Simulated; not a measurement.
## The substitutional impurity Mg_Si in SiC (F-43m) at charge 0

Wanted: the geometry of Mg_Si at charge 0 in SiC (F-43m), and the states that it brings. We take a cell of 54 host atoms with 1 Si taken out and 1 Mg put in.

Main program and level: unnamed code; plane-wave PAW DFT, r2SCAN; relaxation and single points of a defect supercell.

### Step 1. Starting point

The cell holds 54 atoms: 26 Si, 27 C and 1 Mg. Cell: a = 9.242 Å, b = 9.242 Å, c = 9.242 Å, α = 60.0°, β = 60.0°, γ = 60.0°. It derives from SiC (space group F-43m). Nearest the centre at fractional (0.333, 0.667, 0.667): Mg35 at 0.00 Å, C30 at 1.89 Å, C34 at 1.89 Å, C36 at 1.89 Å, C18 at 1.89 Å, Si25 at 3.08 Å, Si23 at 3.08 Å, Si13 at 3.08 Å.

Structure file:

```xyz
54
Lattice="0.0000 6.5349 6.5349 6.5349 0.0000 6.5349 6.5349 6.5349 0.0000" Properties=species:S:1:pos:R:3 pbc="T T T"
Si    0.0000    0.0000    0.0000
C     1.0891    1.0891    1.0891
Si    2.1783    2.1783    0.0000
C     3.2674    3.2674    1.0891
Si    4.3566    4.3566    0.0000
C     5.4457    5.4457    1.0891
Si    2.1783    0.0000    2.1783
C     3.2674    1.0891    3.2674
Si    4.3566    2.1783    2.1783
C     5.4457    3.2674    3.2674
Si    6.5349    4.3566    2.1783
C     7.6240    5.4457    3.2674
Si    4.3566    0.0000    4.3566
C     5.4457    1.0891    5.4457
Si    6.5349    2.1783    4.3566
C     7.6240    3.2674    5.4457
Si    8.7132    4.3566    4.3566
C     9.8023    5.4457    5.4457
Si    0.0000    2.1783    2.1783
C     1.0891    3.2674    3.2674
Si    2.1783    4.3566    2.1783
C     3.2674    5.4457    3.2674
Si    4.3566    6.5349    2.1783
C     5.4457    7.6240    3.2674
Si    2.1783    2.1783    4.3566
C     3.2674    3.2674    5.4457
Si    4.3566    4.3566    4.3566
C     5.4457    5.4457    5.4457
Si    6.5349    6.5349    4.3566
C     7.6240    7.6240    5.4457
Si    4.3566    2.1783    6.5349
C     5.4457    3.2674    7.6240
Si    6.5349    4.3566    6.5349
C     7.6240    5.4457    7.6240
Mg    8.7132    6.5349    6.5349
C     9.8023    7.6240    7.6240
Si    0.0000    4.3566    4.3566
C     1.0891    5.4457    5.4457
Si    2.1783    6.5349    4.3566
C     3.2674    7.6240    5.4457
Si    4.3566    8.7132    4.3566
C     5.4457    9.8023    5.4457
Si    2.1783    4.3566    6.5349
C     3.2674    5.4457    7.6240
Si    4.3566    6.5349    6.5349
C     5.4457    7.6240    7.6240
Si    6.5349    8.7132    6.5349
C     7.6240    9.8023    7.6240
Si    4.3566    4.3566    8.7132
C     5.4457    5.4457    9.8023
Si    6.5349    6.5349    8.7132
C     7.6240    7.6240    9.8023
Si    8.7132    8.7132    8.7132
C     9.8023    9.8023    9.8023
```

Known beforehand: the electronic dielectric constant, 7.06, and the static one, 10.43, computed on the host (DFPT, PBEsol, on the r2SCAN cell), and a cell off the functional's own equilibrium shifts the ionic part.

The cell's shortest repeat is 9.2 Å.

Spin is on, and the cell's moment is fixed at 2 μB.

### Step 2. Relaxing the atoms, r2SCAN

Random displacements of about 0.05 Å break the site symmetry at the start, so that the relaxation can reach a distorted minimum if there is one. Forces are taken on a 2×2×2 shifted mesh. The moment is locked at 2 μB to get this spin state; other moments, where tried, are runs of their own.

q0_M2.relax/input.yaml

```yaml
crystal:
  lattice:
    - [0.0, 2.17829624, 2.17829624]
    - [2.17829624, 0.0, 2.17829624]
    - [2.17829624, 2.17829624, 0.0]
  atoms:
    - { symbol: Si, position: [0.0, 0.0, 0.0] }
    - { symbol: C, position: [0.25, 0.25, 0.25] }
  supercell: [3, 3, 3]
  defects: [{ substitution: { at: 34, symbol: Mg } }]
basis:
  ecutwfc: 500
  xc_grid: 2
hamiltonian:
  xc: r2scan
  pseudopotentials: { kind: paw, paw: { folder: soft_1 } }
kpoints:
  mp_grid: { grid: [2, 2, 2], shift: [0.5, 0.5, 0.5] }
magnetization:
  spin_polarized: true
  initial_magnetization: 2
  spin_locking: { lock_magnetization: hard }
scf:
  occupations: { method: fixed }
  max_iter: 80
output:
  forces: true
  charged_corrections: { epsilon: 7.06, static_epsilon: 10.43 }
relax:
  f_tol: 0.02
  max_steps: 80
  random_displacement: { amplitude: 0.05, seed: 663 }
checkpoint:
  write: "../q0_M2.relax.run"
  compress: false
  write_wavefunctions: true
  write_every: 100000
```

Launch:

```sh
> dft run input.yaml --threads 4 --pin off --max-ram 7536MiB --backend cpu --events-out ev --progress --plain --runs-dir out
```

Numbers of over 12 decimals in the logs are rounded to 6 here.

What it wrote:

```text
[... repeated set-up lines and file paths are left out, and long positions are rounded to six places ...]
Warning: This run holds its total moment fixed (magnetization.spin_locking.lock_magnetization: hard) and mixes its density by anderson or broyden (scf.mixing.algorithm, typed or taken by auto). [...]
Engine: dft, aarch64-unknown-linux-gnu
Pseudopotentials: kind: paw
Pseudopotential: Si, paw, valence charge 4, recommended cutoff 500 eV (meta_gga), soft_1/Si.paw
Pseudopotential: C, paw, valence charge 4, recommended cutoff 500 eV (meta_gga), soft_1/C.paw
Pseudopotential: Mg, paw, valence charge 10, recommended cutoff 500 eV (meta_gga), soft_1/Mg.paw
Functional definition: r2SCAN
  parameter k0 = 0.174
  parameter k1 = 0.065
  parameter a1 = 4.9479
  exchange = r2scan_x(k0 = k0, k1 = k1, a1 = a1)
  correlation = r2scan_c
Crystal: 54 atoms, lattice volume = 558.142 Å³
Basis set: ecut = 500 eV, 14163 PW (Γ), exchange–correlation on 144×144×144 points (8 copies of the dense FFT grid, shifted against one another)
Bands: 166, of which v1, the nominal top of the filled ones, is band 111 counted from 1 (110 counted from 0)
Symmetry: 1 space group operations
k-points: 4 of 8 (time reversal used)
Non-local potential: Si, projectors of the file, l = 0: 2, l = 1: 2, l = 2: 1
Non-local potential: C, projectors of the file, l = 0: 2, l = 1: 2, l = 2: 1
Non-local potential: Mg, projectors of the file, l = 0: 3, l = 1: 2, l = 2: 1
PAW form: soft (Blöchl's): semilocal exchange-correlation on the pseudo side does not see the compensation charge
PAW frozen core: Si, regenerated for the run's functional (the file was generated under x = pbe(κ = 0.804, μ = 0.219515), c = pbe(β = 0.066725))
PAW frozen core: C, regenerated for the run's functional (the file was generated under x = pbe(κ = 0.804, μ = 0.219515), c = pbe(β = 0.066725))
PAW frozen core: Mg, regenerated for the run's functional (the file was generated under x = pbe(κ = 0.804, μ = 0.219515), c = pbe(β = 0.066725))
PAW one-centre angular grid: Si, 302 points (default); XC on 160 Gauss nodes
PAW one-centre angular grid: C, 302 points (default); XC on 219 of its mesh's 2255 points in the sphere
PAW one-centre angular grid: Mg, 302 points (default); XC on 224 Gauss nodes
Initial density: superposition of atomic densities (chi_scale 0.1, normalization cell, long waves kept (reshape's long-wave potential 0.20 eV rms))
Starting moments: Σ|m| = 2 μB on 54 of 54 sites
Initial wavefunctions: pseudopotential atomic-orbital guess
Functional: x = r2scan, c = r2scan; τ floored in thin density (d = 2e-4 eV/Å³)
SCF iter   1: F=—  HF=-25383.781438 eV  |F-HF|=—  |Δ(HF+E_count)|=         —  Δρ=7.35e-2 (↑7.35e-2 ↓7.05e-2)  dr2=1.57e2  dr2_τ=3.73e0  dr2_m=2.90e-2  M=2.000 μB ∫|m|=2.001 μB  β_m=1.20  ethr=3.10e-3  ⟨swp⟩=5.0  Hψ=4576  notcnv=0  defer=408
preconditioner: auto → Resta (q_TF=auto, 2.340 Å⁻¹)  ε∞=3.9  [insulator: Δε(μ)=0.027 eV  Ē_g=13.518 eV  n_scr=112 (ndim 8)  ℏωp=23.0 eV  f_vac=0.000  ε∞_Penn≈3.9]
spin=Collinear: Resta preconditioning applied to the charge; magnetization (m = ρ↑ − ρ↓) channel mixes plain (no charge-response kernel on spin).
SCF iter   2: F=—  HF=-25353.919252 eV  |F-HF|=—  |Δ(HF+E_count)|=    2.99e1  Δρ=4.23e-2 (↑4.23e-2 ↓4.20e-2)  dr2=4.87e1  dr2_τ=2.27e-1  dr2_m=1.26e-1  M=2.000 μB ∫|m|=2.315 μB  β_m=1.20  ethr=3.10e-3  ⟨swp⟩=3.0  Hψ=2292  notcnv=0  defer=420  κ⁻¹=1.0e0(r=1)
SCF iter   3: F=—  HF=-25345.017738 eV  |F-HF|=—  |Δ(HF+E_count)|=    8.90e0  Δρ=1.74e-2 (↑1.74e-2 ↓1.74e-2)  dr2=5.31e0  dr2_τ=3.15e-2  dr2_m=3.33e-2  M=2.000 μB ∫|m|=2.340 μB  β_m=1.20  ethr=3.10e-3  ⟨swp⟩=3.5  Hψ=1984  notcnv=0  defer=417  κ⁻¹=7.7e-2(r=2)
SCF iter   4: F=—  HF=-25345.369700 eV  |F-HF|=—  |Δ(HF+E_count)|=   3.52e-1  Δρ=1.07e-2 (↑1.07e-2 ↓1.06e-2)  dr2=1.50e0  dr2_τ=8.43e-3  dr2_m=3.71e-3  M=2.000 μB ∫|m|=2.252 μB  β_m=1.20  ethr=2.39e-3  ⟨swp⟩=3.0  Hψ=2101  notcnv=0  defer=423  κ⁻¹=9.6e-3(r=3)
SCF iter   5: F=—  HF=-25345.602817 eV  |F-HF|=—  |Δ(HF+E_count)|=   2.33e-1  Δρ=4.86e-3 (↑4.73e-3 ↓4.86e-3)  dr2=3.19e-1  dr2_τ=2.19e-3  dr2_m=1.39e-3  M=2.000 μB ∫|m|=2.225 μB  β_m=1.20  ethr=6.75e-4  ⟨swp⟩=2.5  Hψ=968  notcnv=0  defer=424  κ⁻¹=1.8e-3(r=4)
SCF iter   6: F=—  HF=-25345.657424 eV  |F-HF|=—  |Δ(HF+E_count)|=   5.46e-2  Δρ=1.27e-3 (↑1.27e-3 ↓1.19e-3)  dr2=2.74e-2  dr2_τ=2.38e-4  dr2_m=8.97e-4  M=2.000 μB ∫|m|=2.237 μB  β_m=1.20  ethr=1.44e-4  ⟨swp⟩=3.0  Hψ=1860  notcnv=0  defer=424  κ⁻¹=5.1e-4(r=5)
SCF iter   7: F=—  HF=-25345.663257 eV  |F-HF|=—  |Δ(HF+E_count)|=   5.83e-3  Δρ=5.92e-4 (↑5.81e-4 ↓5.92e-4)  dr2=5.38e-3  dr2_τ=5.32e-5  dr2_m=1.26e-4  M=2.000 μB ∫|m|=2.232 μB  β_m=1.20  ethr=1.23e-5  ⟨swp⟩=2.9  Hψ=1640  notcnv=0  defer=424  κ⁻¹=7.8e-5(r=6)
SCF iter   8: F=—  HF=-25345.664153 eV  |F-HF|=—  |Δ(HF+E_count)|=   8.96e-4  Δρ=3.87e-4 (↑3.72e-4 ↓3.87e-4)  dr2=1.91e-3  dr2_τ=1.60e-5  dr2_m=2.05e-5  M=2.000 μB ∫|m|=2.226 μB  β_m=1.20  ethr=2.42e-6  ⟨swp⟩=2.4  Hψ=2035  notcnv=0  defer=424  κ⁻¹=1.2e-5(r=7)
SCF iter   9: F=—  HF=-25345.664656 eV  |F-HF|=—  |Δ(HF+E_count)|=   5.03e-4  Δρ=2.15e-4 (↑2.15e-4 ↓2.14e-4)  dr2=5.48e-4  dr2_τ=4.63e-6  dr2_m=6.38e-6  M=2.000 μB ∫|m|=2.225 μB  β_m=1.20  ethr=8.62e-7  ⟨swp⟩=2.2  Hψ=1735  notcnv=0  defer=424  κ⁻¹=3.2e-6(r=8)
SCF iter  10: F=—  HF=-25345.664869 eV  |F-HF|=—  |Δ(HF+E_count)|=   2.13e-4  Δρ=1.16e-4 (↑1.10e-4 ↓1.16e-4)  dr2=1.69e-4  dr2_τ=1.39e-6  dr2_m=2.83e-6  M=2.000 μB ∫|m|=2.225 μB  β_m=1.20  ethr=2.47e-7  ⟨swp⟩=2.6  Hψ=1777  notcnv=0  defer=424  κ⁻¹=2.2e-6(r=8)
SCF iter  11: F=—  HF=-25345.664947 eV  |F-HF|=—  |Δ(HF+E_count)|=   7.76e-5  Δρ=3.16e-5 (↑3.14e-5 ↓3.16e-5)  dr2=1.47e-5  dr2_τ=1.06e-7  dr2_m=8.45e-7  M=2.000 μB ∫|m|=2.225 μB  β_m=1.20  ethr=7.63e-8  ⟨swp⟩=2.1  Hψ=1698  notcnv=0  defer=424  κ⁻¹=8.4e-6(r=8)
SCF iter  12: F=-25345.664954 eV  HF=-25345.664955 eV  |F-HF|=1.12e-6  |Δ(HF+E_count)|=   7.73e-6  Δρ=1.36e-5 (↑1.36e-5 ↓1.26e-5)  dr2=3.01e-6  dr2_τ=2.43e-8  dr2_m=8.73e-8  M=2.000 μB ∫|m|=2.225 μB  ethr=4.50e-9  ⟨swp⟩=4.0  Hψ=3484  notcnv=0
SCF 1 converged in 12 iterations: F = -25345.664954 eV  dr2 = 3.01e-6
  greatest PAW one-centre occupation: 1.000 electrons in one spin orbital (limit 2), on the Mg atom at site 34 (counted from 0), in its partial waves of l = 0
relax step   1: F+E_penalty+E_count = -25345.66495354 eV  Δ(F+E_penalty+E_count) = +0.000e0 eV  max|allowed force component| = 3.985e0 eV/Å  Δτ_max = 0.0000 Å  (12 SCF iters, dr2 threshold 1.00e-5 eV, accepted)
[... the SCF cycles and remarks between the steps are left out from here to the last step ...]
relax step   2: F+E_penalty+E_count = -25348.18565173 eV  Δ(F+E_penalty+E_count) = -2.521e0 eV  max|allowed force component| = 1.882e0 eV/Å  Δτ_max = 0.1232 Å  (8 SCF iters, dr2 threshold 1.00e-4 eV, accepted)
relax step   3: F+E_penalty+E_count = -25348.85920271 eV  Δ(F+E_penalty+E_count) = -6.736e-1 eV  max|allowed force component| = 9.152e-2 eV/Å  Δτ_max = 0.0917 Å  (7 SCF iters, dr2 threshold 1.00e-4 eV, accepted)
relax step   4: F+E_penalty+E_count = -25348.85727967 eV  Δ(F+E_penalty+E_count) = +1.923e-3 eV  max|allowed force component| = 1.175e-1 eV/Å  Δτ_max = 0.0122 Å  (9 SCF iters, dr2 threshold 5.23e-7 eV, rejected (line search))
relax step   5: F+E_penalty+E_count = -25348.86163008 eV  Δ(F+E_penalty+E_count) = -2.427e-3 eV  max|allowed force component| = 2.643e-2 eV/Å  Δτ_max = 0.0059 Å  (10 SCF iters, accepted)
SCF iter   1: F=—  HF=-25348.862039 eV  |F-HF|=—  |Δ(HF+E_count)|=         —  Δρ=9.01e-5 (↑8.81e-5 ↓9.01e-5)  dr2=2.11e-4  dr2_τ=4.46e-5  dr2_m=4.95e-6  M=2.000 μB ∫|m|=2.227 μB  β_m=1.20  ethr=9.12e-7  ⟨swp⟩=5.0  Hψ=2462  notcnv=0  defer=423
SCF iter   2: F=—  HF=-25348.862068 eV  |F-HF|=—  |Δ(HF+E_count)|=   2.85e-5  Δρ=5.97e-5 (↑5.97e-5 ↓5.88e-5)  dr2=9.71e-5  dr2_τ=2.22e-7  dr2_m=2.56e-7  M=2.000 μB ∫|m|=2.227 μB  β_m=1.20  ethr=9.49e-8  ⟨swp⟩=2.0  Hψ=2178  notcnv=0  defer=397  κ⁻¹=1.0e0(r=1)
SCF iter   3: F=—  HF=-25348.861819 eV  |F-HF|=—  |Δ(HF+E_count)|=   2.49e-4  Δρ=2.82e-5 (↑2.82e-5 ↓2.82e-5)  dr2=1.84e-5  dr2_τ=7.80e-8  dr2_m=8.45e-8  M=2.000 μB ∫|m|=2.227 μB  β_m=1.20  ethr=4.38e-8  ⟨swp⟩=2.1  Hψ=1556  notcnv=0  defer=384  κ⁻¹=2.3e-1(r=2)
SCF iter   4: F=—  HF=-25348.861817 eV  |F-HF|=—  |Δ(HF+E_count)|=   2.01e-6  Δρ=1.22e-5 (↑1.14e-5 ↓1.22e-5)  dr2=2.95e-6  dr2_τ=1.84e-8  dr2_m=4.38e-8  M=2.000 μB ∫|m|=2.227 μB  β_m=1.20  ethr=8.31e-9  ⟨swp⟩=2.0  Hψ=1730  notcnv=0  defer=384  κ⁻¹=1.3e-2(r=3)
SCF iter   5: F=—  HF=-25348.861817 eV  |F-HF|=—  |Δ(HF+E_count)|=   1.35e-7  Δρ=5.90e-6 (↑5.90e-6 ↓5.82e-6)  dr2=6.04e-7  dr2_τ=4.61e-9  dr2_m=8.28e-9  M=2.000 μB ∫|m|=2.227 μB  β_m=1.20  ethr=1.33e-9  ⟨swp⟩=2.0  Hψ=1735  notcnv=0  defer=384  κ⁻¹=3.7e-3(r=4)
SCF iter   6: F=—  HF=-25348.861817 eV  |F-HF|=—  |Δ(HF+E_count)|=   1.47e-7  Δρ=3.30e-6 (↑2.93e-6 ↓3.30e-6)  dr2=1.35e-7  dr2_τ=1.23e-9  dr2_m=5.42e-9  M=2.000 μB ∫|m|=2.227 μB  β_m=1.20  ethr=2.72e-10  ⟨swp⟩=2.0  Hψ=1730  notcnv=0  defer=384  κ⁻¹=1.1e-3(r=5)
SCF iter   7: F=-25348.861817 eV  HF=-25348.861817 eV  |F-HF|=8.15e-9  |Δ(HF+E_count)|=   3.86e-8  Δρ=2.17e-6 (↑2.05e-6 ↓2.17e-6)  dr2=7.37e-8  dr2_τ=3.44e-10  dr2_m=6.25e-10  M=2.000 μB ∫|m|=2.227 μB  ethr=4.50e-11  ⟨swp⟩=4.0  Hψ=3174  notcnv=0
SCF 6 converged in 7 iterations: F = -25348.861817 eV  dr2 = 7.37e-8
relax step   6: F+E_penalty+E_count = -25348.86181711 eV  Δ(F+E_penalty+E_count) = -1.870e-4 eV  max|allowed force component| = 5.083e-3 eV/Å  Δτ_max = 0.0033 Å  (7 SCF iters, accepted)
NSCF: frozen V_eff on 4 k-points
the band table was solved once a step of the walk had ended and its energy, with any forces and stress, was formed, with the checks that follow a solve (7723 applications of the Hamiltonian). They found nothing against the state; [...]
iter 1 solved again at ethr=3.32e-11 eV; its pass at ethr=3.10e-3 eV (dr2=7.38e-8 eV) is discarded
SCF iter   1: F=—  HF=-25348.861817 eV  |F-HF|=—  |Δ(HF+E_count)|=         —  Δρ=2.17e-6 (↑2.05e-6 ↓2.17e-6)  dr2=7.38e-8  dr2_τ=3.44e-10  dr2_m=6.22e-10  M=2.000 μB ∫|m|=2.227 μB  β_m=1.20  ethr=3.32e-11  ⟨swp⟩=1.0  Hψ=3688  notcnv=0
SCF iter   2: F=-25348.861817 eV  HF=-25348.861817 eV  |F-HF|=8.46e-9  |Δ(HF+E_count)|=   9.39e-9  Δρ=1.58e-6 (↑1.54e-6 ↓1.58e-6)  dr2=3.99e-8  dr2_τ=1.82e-10  dr2_m=4.63e-11  M=2.000 μB ∫|m|=2.227 μB  ethr=3.32e-11  ⟨swp⟩=3.0  Hψ=2826  notcnv=0
SCF 7 converged in 2 iterations: F = -25348.861817 eV  dr2 = 3.99e-8
NSCF: frozen V_eff on 4 k-points
the band table was solved once a step of the walk had ended and its energy, with any forces and stress, was formed, with the checks that follow a solve (4943 applications of the Hamiltonian). They found nothing against the state; [...]
SCF converged after 2 iterations
Stability not checked: this state was not tested for a lower state beside it, because the mixer in use, unlike msr1, does not test its closes by its own steps (another_mixer; see scf.mixing.algorithm and scf.lower_state_search)
Magnetization: 2.0000 μB (112.0000 up, 110.0000 down)
Absolute magnetization: 2.2316 μB (∫|ρ↑−ρ↓|, with the PAW one-centre terms)
Spin contamination: 0.0136 ħ² per cell (⟨S²⟩ above its minimum at these occupations)
Per-site moments (μB) at R_I (Å): [(-0.000215829, 0.778025), (0.00272383, 0.778136), (-0.000209019, 0.778015), [... 51 left out ...]
Free energy (F): -25348.861817 eV
Harris-Foulkes:  -25348.861817 eV  (|F-HF|=8.46e-9)
Internal energy: -25348.861817 eV  (E = F + TS)
E sigma→0 (E₀):  -25348.861817 eV
Fermi energy:    9.692440 (↑ 9.400997, ↓ 9.692440) eV
--- Per-component energies (eV) ---
  E_band       = 353.043405
  E_kinetic    = 3645.460716
  E_local      = -4372.762322  (includes V_loc(G=0)·N_el)
  E_nonlocal   = 1366.280016
  E_hartree    = 1520.800100
  E_xc         = -2712.584498
  E_vxc        = -3167.624268  (∫ρ·V_xc dr)
  E_paw        = -16523.509850  (= ΣΔE_a)
  E_vpaw       = -308.123295  (= ΣTr[D̂ρ^β])
  E_aug_tail   = 0.000361  (compensation charges beyond the density's cutoff)
  E_vtau       = 148.210980  (kinetic-family band-sum trace: ∫τ·v_τ [+ j·A + Jᵃ·Aᵃ] dr)
  E_ewald      = -8269.863976
  E_core_change = -2.682364  (= ΣΔE_core)
  E_smearing   = -0.000000  (= −TS)
  E_closure    = -0.000000  (closes the sum)
  Σ components = -25348.861817   (vs F -25348.861817, Δ=0.00e0)
--- Forces (eV/Å), atoms counted from 1 ---
  atom   1  Si    -0.00070516     0.00104738    -0.00014869
  atom   2  C     -0.00045923    -0.00041028     0.00074739
  [... 2 atoms left out ...]
  atom   5  Si    -0.00028288    -0.00051081     0.00013799
  [... 7 atoms left out ...]
  atom  13  Si     0.00033130     0.00122455    -0.00140653
  [... 4 atoms left out ...]
  atom  18  C     -0.00268382    -0.00078815    -0.00133384
  [... 4 atoms left out ...]
  atom  23  Si    -0.00044743    -0.00070038     0.00112704
  [... 6 atoms left out ...]
  atom  30  C     -0.00200108    -0.00183804    -0.00140137
  atom  31  Si    -0.00003346     0.00151985    -0.00084997
  [... 2 atoms left out ...]
  atom  34  C      0.00027682     0.00120367    -0.00411091
  atom  35  Mg     0.00408622     0.00356796     0.00503027
  atom  36  C     -0.00078420    -0.00099221    -0.00155061
  [... 16 atoms left out ...]
  atom  53  Si    -0.00240874    -0.00107081     0.00125810
  [... 1 atom left out ...]
  max |Σ_I F_I| component: 2.01e-3 eV/Å
--- Band table (eV; the first three rows and the last of 8) ---
  k-point 0 ↑: bands = ["-67.0107", "-32.1390", "-32.1390", "-32.1355", [... 158 left out ...] "18.1500", "18.2800", "18.4011", "18.5424"]
  k-point 1 ↑: bands = ["-67.0107", "-32.1390", "-32.1390", "-32.1355", [... 158 left out ...] "18.0052", "18.0268", "18.2302", "18.2762"]
  [... further k-points left out ...]
--- Relaxed structure (6 steps of the walk, 5 accepted, 0 SCFs on fresh bases) ---
  F+E_penalty+E_count = -25348.86181711 eV   max|allowed force component| = 5.083e-3 eV/Å
  atoms:
    - { symbol: Si, position: [7.562423339013734e-5, 0.000355, -0.000346] }
    - { symbol: C, position: [0.083313, 0.083805, 0.083112] }
    [... 2 atoms left out ...]
    - { symbol: Si, position: [-0.000741, 0.001720, 0.666174] }
    [... 7 atoms left out ...]
    - { symbol: Si, position: [-0.000735, 0.666881, 0.000999] }
    [... 4 atoms left out ...]
    - { symbol: C, position: [0.056826, 0.759289, 0.758568] }
    [... 4 atoms left out ...]
    - { symbol: Si, position: [0.333304, 0.001467, 0.666427] }
    [... 6 atoms left out ...]
    - { symbol: C, position: [0.425465, 0.390642, 0.758570] }
    - { symbol: Si, position: [0.333306, 0.667123, 0.000756] }
    [... 2 atoms left out ...]
    - { symbol: C, position: [0.425477, 0.759302, 0.389875] }
    - { symbol: Mg, position: [0.333554, 0.667366, 0.666626] }
    - { symbol: C, position: [0.425612, 0.759425, 0.758715] }
    [... 16 atoms left out ...]
    - { symbol: Si, position: [0.667653, 0.667115, 0.666435] }
    [... 1 atom left out ...]
```

It took 6.3 min on 4 threads of Arm Neoverse V1, shared host; peak memory 3.3 GiB; 24 min of CPU time.

Relaxation path:

```tsv
step	energy less that of the first step (eV)	largest force component (eV/Å)
1	0.0000	3.9850
2	-2.5207	1.8816
3	-3.1942	0.0915
4	-3.1923	0.1175
5	-3.1967	0.0264
6	-3.1969	0.0051
```

Relaxation step 4 was tried and not accepted.

The atoms that moved most (Å, from the sites as typed, ahead of the random displacement, the mean shift of all atoms taken out):

```tsv
atom	dx	dy	dz	length
C36	0.117	0.117	0.117	0.203
C34	-0.116	-0.116	0.115	0.200
C18	0.115	-0.116	-0.116	0.200
C30	-0.116	0.115	-0.116	0.200
Si33	-0.008	-0.008	-0.002	0.011
Si29	-0.008	-0.002	-0.008	0.011
Si17	-0.002	-0.007	-0.007	0.011
Si21	0.003	-0.007	0.006	0.010
```

The largest force component ends at 0.0051 eV/Å, within the tolerance of 0.02 eV/Å. The energy fell by 3.20 eV, counted from the randomly displaced start.

Neighbours of Mg35 at the end:

```tsv
atom	distance (Å)
C36	2.084
C30	2.088
C18	2.088
C34	2.088
Si23	3.086
Si53	3.086
Si31	3.086
Si51	3.090
Si21	3.090
Si5	3.090
Si47	3.090
Si25	3.090
Si13	3.090
Si33	3.095
Si17	3.095
Si29	3.095
```

(Continued in part 2 of 2.)

[Logs are printed without paths, hosts, clocks, repeated set-up lines and the standing remarks that a program may print on its own settings, such as how far it seeks lower states.]

[Hosts, paths, dates, database ids (printed as entryN), source tags and the programs' standing remarks are cut or masked in the printed files.]

[A defect's name tells the site on which it was built; relaxed atoms can leave that site.]

[For some hosts the program warned that the k-mesh of the response run may be too coarse for force constants and the static dielectric constant; such warnings are not shown here.]
